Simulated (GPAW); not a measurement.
Two runs on Tellurium (P3_121, 3 atoms a cell).

The database entry behind the starting cell differs from later determinations by our own check (inner coordinate of an old entry), so it need not match the best structure at ambient conditions.

```
Te
1.0
     4.45400    0.00000    0.00000
    -2.22700    3.85728    0.00000
     0.00000    0.00000    5.92400
Te
3
Direct
  0.26900 0.00000 0.33333
  0.00000 0.26900 0.66667
  0.73100 0.73100 0.00000
```

The cell and positions come from the Crystallography Open Database and are kept as given unless a step says otherwise. Spin-orbit coupling is left out unless a run names it.

The first (GPAW, G0W0 on PBE, PAW, 3×3×4 mesh, 159 bands, screening to 78 eV, Godby-Needs plasmon pole) moved the gap on the mesh from 0.17 eV to 0.40 eV.

Question: What gap does the second give (GPAW, one-shot HSE06 on PBE, PAW, 3×3×4 mesh, static)?

0.57 eV, that is +0.17 eV from the first. A hybrid holds a fixed share of exchange, and no screening is computed.

The 3×3×4 mesh is coarse for this cell, which bears on the long-range parts of exchange and screening.

Measured cost of this study's runs, whether or not they are used above (GPAW, Te, 3 atoms, cutoff 450 eV), all on 4 MPI ranks of Intel Xeon Platinum 8559C (Emerald Rapids), shared host:

| run | level | k-mesh | bands | screening cutoff | frequencies | wall time |
| --- | --- | --- | --- | --- | --- | --- |
| SCF | PBE | 6×6×4 | – | – | – | 7.7 s |
| states at fixed density | PBE | 3×3×4 | 352 | – | – | 26 s |
| G0W0 | PBE | 3×3×4 | 159 | 78 eV | plasmon pole | 46 s |
| hybrid levels | HSE06 on PBE | 3×3×4 | – | – | – | 3.8 s |

Each time is that of one step. Some steps read the files of earlier runs, which need not all be listed here.

[Paths, hosts, dates, memory and timing lines, banners, echoed tables and standing remarks are left out of the program output.]

[Logs are printed without paths, hosts, clocks, repeated set-up lines and the standing remarks that a program may print on its own settings, such as how far it seeks lower states.]

[Runs of the session that timed out or met a known fault of the program may be left out.]

[Hosts, paths, dates, database ids (printed as entryN), source tags and the programs' standing remarks are cut or masked in the printed files.]
